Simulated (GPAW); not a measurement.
# Optical response of ZrSe2

Wanted: where ZrSe2 starts to absorb, how strongly, and its refractive index. The cell comes from an older database entry, whose edges can differ from later determinations, mostly by under a per cent.

Main program and level: GPAW 26.7.0; DFT, PBE, plane-wave PAW (GPAW data sets), scalar-relativistic, RPA, optical limit.

The database entry behind the starting cell differs from later determinations by our own check (c about 0.8 % long), so it need not match the best structure at ambient conditions.

## Step 1: The starting structure

The structure is trigonal, space group P-3m1 (No. 164). Conventional cell: a = 3.798 Å, b = 3.798 Å, c = 6.192 Å, α = 90.00°, β = 90.00°, γ = 120.00°. Nearest to Zr lie 6 Se at 2.68 Å. Se has 3 Zr at 2.68 Å nearest. Farther neighbours and most contacts between anions are not listed.

## Step 2: Ground state

The self-consistent density comes first; it also tells whether there is a gap, which decides the occupations and the need for a Drude term.

This step: DFT, PBE, plane-wave PAW (GPAW data sets), scalar-relativistic, ground state (GPAW 26.7.0).

gs.py reads:

```python
from ase import Atoms
from ase.dft.bandgap import bandgap
from gpaw import GPAW, PW, FermiDirac

atoms = Atoms(['Zr', 'Se', 'Se'],
              cell=[[3.798000000015, 0.000000000000, 0.000000000000],
                    [-1.899000000008, 3.289164483587, 0.000000000000],
                    [0.000000000000, 0.000000000000, 6.192000000000]],
              scaled_positions=[[0.000000000000, 0.000000000000, 0.000000000000],
                                [0.666666666667, 0.333333333333, 0.750000000000],
                                [0.333333333333, 0.666666666667, 0.250000000000]],
              pbc=[True, True, True])
atoms.calc = GPAW(mode=PW(450), xc='PBE', kpts={'size': (9, 9, 4), 'gamma': True},
                  occupations=FermiDirac(0.05), maxiter=150, txt='gs.txt')
print('energy (eV)', atoms.get_potential_energy())
print('Fermi level (eV)', atoms.calc.get_fermi_level())
print('valence electrons', atoms.calc.get_number_of_electrons())
print('gap (eV)', bandgap(atoms.calc, output=None)[0])
print('direct gap (eV)', bandgap(atoms.calc, direct=True, output=None)[0])
atoms.calc.write('gs.gpw')
```

Run with:

```bash
OMP_NUM_THREADS=1 python gs.py
```

Numbers of over 12 decimals in the logs are rounded to 6 here.

Output:

```text
__  _  _
 | _ |_)|_||  |
 |__||  | ||/\| - 26.7.0

Versions:
  Python: 3.12.14
  ASE:    3.29.0
  Numpy:  2.5.5
  Scipy:  1.18.1
  Libxc:  7.0.0

Input parameters:
  mode=PW(ecut=450.000000),
  kpts=MonkhorstPack(size=(9, 9, 4), gamma=True),
  maxiter=150,
  occupations=Occupations(name='fermi-dirac', width=0.05, fixmagmom=False),
  xc=XC(name='PBE')

Diagonalizing LCAO Hamiltonian
Converting LCAO to pw mode

            Se

        Se

       Zr

Atoms  # Å, Bohr magnetons
|   | symbol |         x |        y |        z |    initial magnetic moments |
| 0 |     Zr |  0.000000 | 0.000000 | 0.000000 | ( 0.0000,  0.0000,  0.0000) |
| 1 |     Se |  1.899000 | 1.096388 | 4.644000 | ( 0.0000,  0.0000,  0.0000) |
| 2 |     Se | -0.000000 | 2.192776 | 1.548000 | ( 0.0000,  0.0000,  0.0000) |

Unit cell  # Å
| periodic |         x |        y |        z |  lengths |     angles |
|      yes |  3.798000 | 0.000000 | 0.000000 | 3.798000 |  90.000000 |
|      yes | -1.899000 | 3.289164 | 0.000000 | 3.798000 |  90.000000 |
|      yes |  0.000000 | 0.000000 | 6.192000 | 6.192000 | 120.000000 |

Number of symmetries: 12
Symmetry operations  # r_c * U_cc + t_c -> r_c
|    | kind |            matrix            |
|  0 |  σ   |  1, 1, 0,  0,-1, 0,  0, 0, 1 |
|  1 |  S6  |  1, 1, 0, -1, 0, 0,  0, 0,-1 |
|  2 |  E   |  1, 0, 0,  0, 1, 0,  0, 0, 1 |
|  3 |  C2  |  1, 0, 0, -1,-1, 0,  0, 0,-1 |
|  4 |  C2  |  0, 1, 0,  1, 0, 0,  0, 0,-1 |
|  5 |  C3  |  0, 1, 0, -1,-1, 0,  0, 0, 1 |
|  6 |  S6  |  0,-1, 0,  1, 1, 0,  0, 0,-1 |
|  7 |  σ   |  0,-1, 0, -1, 0, 0,  0, 0, 1 |
|  8 |  σ   | -1, 0, 0,  1, 1, 0,  0, 0, 1 |
|  9 |  i   | -1, 0, 0,  0,-1, 0,  0, 0,-1 |
| 10 |  C3  | -1,-1, 0,  1, 0, 0,  0, 0, 1 |
| 11 |  C2  | -1,-1, 0,  0, 1, 0,  0, 0,-1 |

BZ-sampling:
  Number of BZ points: 324
  Number of IBZ points: 43

  Monkhorst-Pack size: [9, 9, 4]
  Monkhorst-Pack shift: [0.0, 0.0, 0.125]

K-points  # in reciprocal-cell coordinates
|     |                                coordinates |     weight |
|   0 | (  0.00000000,   0.00000000,   0.00000000) | 0.00308642 |
|   1 | (  0.00000000,   0.00000000,   0.25000000) | 0.00617284 |
|   2 | (  0.00000000,   0.00000000,   0.50000000) | 0.00308642 |
|   3 | (  0.11111111,   0.00000000,  -0.25000000) | 0.01851852 |
|   4 | (  0.11111111,   0.00000000,   0.00000000) | 0.01851852 |
|   5 | (  0.11111111,   0.00000000,   0.25000000) | 0.01851852 |
|   6 | (  0.11111111,   0.00000000,   0.50000000) | 0.01851852 |
|   7 | (  0.22222222,  -0.11111111,   0.00000000) | 0.01851852 |
|   8 | (  0.22222222,  -0.11111111,   0.25000000) | 0.03703704 |
|   9 | (  0.22222222,  -0.11111111,   0.50000000) | 0.01851852 |
| ... |                                            |            |
|  42 | (  0.44444444,   0.44444444,   0.50000000) | 0.01851852 |

Plane wave coefficients: 1713
Cutoff: 450.000000 eV

Spin-components: 1 (collinear spins)
Bands:           19
Projectors:      16
Spin-degeneracy: 2
Datatype:        complex128

Parallelization:
  kpt:    1
  domain: 1
  band:   1

Density:
  Valence electrons: 24.0
  Components: 1
  Grid points: [20 20 32]
  Charge: 0.0  # |e|

Potential:
  Grid points: [20 20 32]

species:
  Zr:
    name:    Zirconium
    id:
    Z:       40.0
    valence: 12
    core:    28
    charge:  0.0  # [|e|]
    compensation charges:
      type: gauss
      rc: 0.40  # [Å]
      lmax: 2
    cutoffs:
      filter: 2.39  # [Å]
      core: 1.59  # [Å]
    projectors
    | kind |    occ | energy [eV] | rcut [Å] |
    |   4s |  2.000 |     -54.478 |    1.323 |
    |   5s |  2.000 |      -4.438 |    1.323 |
    |   4p |  6.000 |     -32.467 |    1.334 |
    |   5p |  0.000 |      -1.470 |    1.334 |
    |   4d |  2.000 |      -3.600 |    1.244 |
    |    d |        |      23.611 |    1.244 |

    Using partial waves for Zr as LCAO basis

  Se:
    name:    Selenium
    id:
    Z:       34.0
    valence: 6
    core:    28
    charge:  0.0  # [|e|]
    compensation charges:
      type: gauss
      rc: 0.27  # [Å]
      lmax: 2
    cutoffs:
      filter: 1.77  # [Å]
      core: 2.67  # [Å]
    projectors
    | kind |    occ | energy [eV] | rcut [Å] |
    |   4s |  2.000 |     -17.277 |    0.847 |
    |   4p |  4.000 |      -6.512 |    1.005 |
    |    s |        |       9.935 |    0.847 |
    |    p |        |      20.699 |    1.005 |
    |    d |        |       0.000 |    0.847 |

    Using partial waves for Se as LCAO basis

Reference energy: -230100.635496  # eV

eigensolver:
  PPCG
  Converge bands: occupied
  niter=2

density mixing:
  MSR1-Mixer
  Pratt-step length: 0.05
  Maximum mixing coefficient: 0.75
  Old densities: 10
  SVD Regularization: 0.005
  Good broyden scale: 1.0
  Trust region scale: 1.0
  Backstep threshold: 4.0
  History deletion threshold: 6.0
  Fourier metric: weight=20.0, sigma=0.015

occupation numbers:
  Fermi-Dirac:
    width: 0.0500  # eV

poisson solver:
  ecut: 3600.000000  # eV

xc functional:
  name: PBE with 2 nearest neighbor stencil

convergence criteria:
- Maximum [total energy] change in last 3 cyles: 0.0005 eV / valence electron
- Maximum integral of absolute [dens]ity change: 0.0001 electrons / valence electron
- Maximum integral of absolute [eigenst]ate change: 4e-08 eV^2 / valence electron
maximum number of iterations: 150

SCF iterations
|iter     |      energy | eigst |  dens |
|iter:   1||  -18.821663 | +0.16 |       |
|iter:   2||  -18.725511 | -1.79 | -1.10 |
|iter:   3||  -18.423566 | -1.39 | -1.14 |
|iter:   4||  -18.423702 | -2.08 | -1.61 |
|iter:   5||  -18.419893c| -2.69 | -1.90 |
|iter:   6||  -18.418259c| -3.35 | -2.11 |
|iter:   7||  -18.418280c| -4.65 | -3.21 |
|iter:   8||  -18.418284c| -5.96 | -3.64 |
|iter:   9||  -18.418284c| -7.04 | -4.42c|
|iter:  10||  -18.418284c| -8.05c| -5.30c|

Converged in 10 steps
SCF loop duration: 14.994 s (1.499 s/step)
Energy contributions relative to reference atoms: (reference = -230100.635496)

Energy contributions:
  Kinetic:          24.784635
  Coulomb:         -26.796151
  Zero:              0.151735
  External:          0.000000
  Xc:              -16.558309
  Entropy:          -0.000388
  Spinorbit:         0.000000
  ----------------------------
  Free energy:     -18.418478
  Extrapolated:    -18.418284

dipole moment: (-6.927860, -11.999406, -22.589421)  # |e|*Ang

Fermi level: 5.817
Eigenvalues  # (at kpt = [0.000, 0.000, 0.000])
| band index |      eig [eV] | occ [0-2] |
|          0 |       -43.852 |     2.000 |
|        ... |               |           |
|          4 |        -7.580 |     2.000 |
|          5 |        -6.324 |     2.000 |
|          6 |         0.951 |     2.000 |
|          7 |         2.895 |     2.000 |
|          8 |         2.895 |     2.000 |
|          9 |         5.562 |     1.988 |
|         10 |         5.562 |     1.988 |
|         11 |         5.617 |     1.964 |
|         12 |         6.671 |     0.000 |
|         13 |         6.671 |     0.000 |
|         14 |         7.204 |     0.000 |
|         15 |         9.958 |     0.000 |
|         16 |         9.958 |     0.000 |
|         17 |        10.383 |     0.000 |
|         18 |        10.688 |     0.000 |

Gap: 0.413 eV
Transition (v -> c):
  (s=0, k=0, n=11, [0.00, 0.00, 0.00]) -> (s=0, k=35, n=12, [0.44, 0.00, 0.50])
Direct/indirect transitions are different
Direct gap: 1.054 eV
Transition at: (s=0, k=0, n=11, [0.00, 0.00, 0.00])

--- standard output ---
energy (eV) -18.418284
Fermi level (eV) 5.816786
valence electrons 24.0
gap (eV) 0.412542
direct gap (eV) 1.053531
```

Elapsed: 17 s, on 1 thread of Arm Neoverse V2, shared host; peak memory 0.17 GiB.

This step gave:

| Property | Result |
| --- | --- |
| energy | -18.42 eV |
| Fermi energy | 5.817 eV |
| gap on the k-mesh | 0.4125 eV |
| direct gap on the mesh | 1.054 eV |
| electrons | 24 |

There is a gap, 0.41 eV on this mesh (points off the mesh can give less), so no carriers' term is needed.

## Step 3: Bands for the response

The response needs many more empty bands than the density does.

This step: DFT, PBE, plane-wave PAW (GPAW data sets), scalar-relativistic, bands at fixed density (GPAW 26.7.0).

nscf.py reads:

```python
from ase.dft.bandgap import bandgap
from gpaw import GPAW, FermiDirac

calc = GPAW('gs.gpw').fixed_density(kpts={'size': (12, 12, 6), 'gamma': True}, nbands=56, convergence={'bands': 50},
                                    occupations=FermiDirac(0.001), txt='nscf.txt')
print('gap (eV)', bandgap(calc, output=None)[0])
print('direct gap (eV)', bandgap(calc, direct=True, output=None)[0])
print('top band over the Fermi level (eV)', min(calc.get_eigenvalues(kpt=k)[49] for k in range(len(calc.get_ibz_k_points()))) - calc.get_fermi_level())
calc.write('full.gpw', mode='all')
```

Run with:

```bash
OMP_NUM_THREADS=1 python nscf.py
```

Output:

```text
Diagonalizing LCAO Hamiltonian
Converting LCAO to pw mode
convergence criteria:
- Maximum integral of absolute [eigenst]ate change: 4e-08 eV^2 / valence electron
maximum number of iterations: 150

SCF iterations
|iter     |      energy | eigst |  dens |
|iter:   1||             | +3.57 |       |
|iter:   2||             | +2.30 |       |
|iter:   3||             | +1.28 |       |
|iter:   4||             | +0.13 |       |
|iter:   5||             | -0.85 |       |
|iter:   6||             | -1.81 |       |
|iter:   7||             | -2.68 |       |
|iter:   8||             | -3.65 |       |
|iter:   9||             | -4.44 |       |
|iter:  10||             | -5.34 |       |
|iter:  11||             | -6.07 |       |
|iter:  12||             | -6.83 |       |
|iter:  13||             | -7.33 |       |
|iter:  14||             | -7.55c|       |
SCF steps: 14
  __  _  _
 | _ |_)|_||  |
 |__||  | ||/\| - 26.7.0

Versions:
  Python: 3.12.14
  ASE:    3.29.0
  Numpy:  2.5.5
  Scipy:  1.18.1
  Libxc:  7.0.0

Input parameters:
  mode=PW(ecut=450.000000),
  convergence={'bands': 50},
  gpts=array([20, 20, 32]),
  kpts=MonkhorstPack(size=(12, 12, 6), gamma=True),
  maxiter=150,
  nbands=56,
  occupations=Occupations(name='fermi-dirac', width=0.001, fixmagmom=False),
  parallel={},
  xc=XC(name='PBE')

--- standard output ---
gap (eV) 0.375527
direct gap (eV) 1.053531
top band over the Fermi level (eV) 28.342926
```

The job ended after 2.5 min (1 thread; peak memory 0.34 GiB).

Read-outs, printed or worked out from the files:

| Property | Result |
| --- | --- |
| gap on the k-mesh | 0.3755 eV |

(Continued in part 2 of 2.)

[Machine, clock and banner lines and Python warnings are left out of the logs.]

[Logs are printed without paths, hosts, clocks, repeated set-up lines and the standing remarks that a program may print on its own settings, such as how far it seeks lower states.]

[Hosts, paths, dates, database ids (printed as entryN), source tags and the programs' standing remarks are cut or masked in the printed files.]
